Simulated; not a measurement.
# Direct or indirect: Be2C (Fm-3m)

Space group Fm-3m (No. 225). a = 4.330 Å, b = 4.330 Å, c = 4.330 Å, α = 90.00°, β = 90.00°, γ = 90.00°
```json
{"atom": "C", "site": "4a", "symmetry": "m-3m", "x": "0.0000", "y": "0.0000", "z": "0.0000"}
{"atom": "Be", "site": "8c", "symmetry": "-43m", "x": "0.2500", "y": "0.2500", "z": "0.7500"}
```

Method: PBE, independent particles, without spin-orbit coupling, line width 0.15 eV (Gaussian). The band structure gives a fundamental gap of 1.17 eV. The spectrum of vertical transitions near the edge:

```csv
E (eV),"Im ε, E ∥ xyz"
0.72,0.00
0.90,0.00
1.08,0.00
1.26,0.00
1.44,0.00
1.62,0.00
1.80,0.00
1.98,0.00
2.16,0.00
2.34,0.00
2.52,0.00
2.70,0.00
2.88,0.00
3.06,0.00
3.24,0.00
3.42,0.00
3.60,0.00
3.78,0.00
3.96,0.04
4.14,0.51
4.32,1.42
4.50,2.00
4.68,2.37
4.86,2.65
5.04,2.90
5.22,3.14
5.40,3.37
```

Question: Is the gap direct or indirect, and about where do vertical transitions set in?

Answer: Indirect, by the band path, whose least direct gap is 4.14 eV. The curves fit this: they stay near zero above 1.17 eV and rise only from about 4.1 eV, though a forbidden direct transition would look alike. Lines are broadened by 0.15 eV, which spreads the edge, and phonons, which would give weak absorption from the fundamental gap up, are left out.

Wall times of the underlying runs (PBE, Be2C, 3 atoms, k-mesh 9×9×9, cutoff 420 eV), all on 4 threads of AMD EPYC 9R45 (Zen 5), shared host:

| run | dense mesh | wall time |
| --- | --- | --- |
| SCF and bands | – | 0.23 s |
| SCF and optical response | 12×12×12 | 1.7 s |

[Logs are printed without paths, hosts, clocks, repeated set-up lines and the standing remarks that a program may print on its own settings, such as how far it seeks lower states.]
